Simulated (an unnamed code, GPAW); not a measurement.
AlTlTe2 (I-4m2):

```cif
data_structure
_symmetry_space_group_name_H-M 'I-4m2'
_symmetry_Int_Tables_number 119
_cell_length_a 4.2711
_cell_length_b 4.2711
_cell_length_c 15.3297
_cell_angle_alpha 90.000
_cell_angle_beta 90.000
_cell_angle_gamma 90.000
_cell_volume 279.65
loop_
_atom_site_label
_atom_site_type_symbol
_atom_site_symmetry_multiplicity
_atom_site_Wyckoff_symbol
_atom_site_fract_x
_atom_site_fract_y
_atom_site_fract_z
_atom_site_occupancy
Tl1 Tl 2 a 0.00000 0.00000 0.00000 1
Te1 Te 4 e 0.00000 0.00000 0.35649 1
Al1 Al 2 d 0.50000 0.00000 0.25000 1
```

Task: How large are the leading components of χ(2) far below the gap, by density functional theory with RPBE, without spin-orbit coupling?

Result: By program:

```
component  GPAW, RPBE, without local fields, mesh 8×8×8 (pm/V)
      xxz                                                 18.5
      zxx                                                 85.4
```

Sizes are given without sign. The space group I-4m2 has no centre of inversion. Far below the gap xxz and zxx should agree (Kleinman symmetry); where they don't, the sum isn't converged. A semilocal gap that is too small makes χ(2) too large.

Cells made by substitution are models, which may or may not match a known phase.

Wall times in the study that this comes from, which may hold more runs than are used here (RPBE, AlTlTe2, 4 atoms), all on 1 thread of Arm Neoverse V2, shared host:

| program | run | k-mesh | cutoff | wall time |
| --- | --- | --- | --- | --- |
| unnamed code | cell relaxation | 8×8×8 | 420 eV | 2.7 min |

Each time is that of one step. Some steps read the files of earlier runs, which need not all be listed here.

[Logs are printed without paths, hosts, clocks, repeated set-up lines and the standing remarks that a program may print on its own settings, such as how far it seeks lower states.]
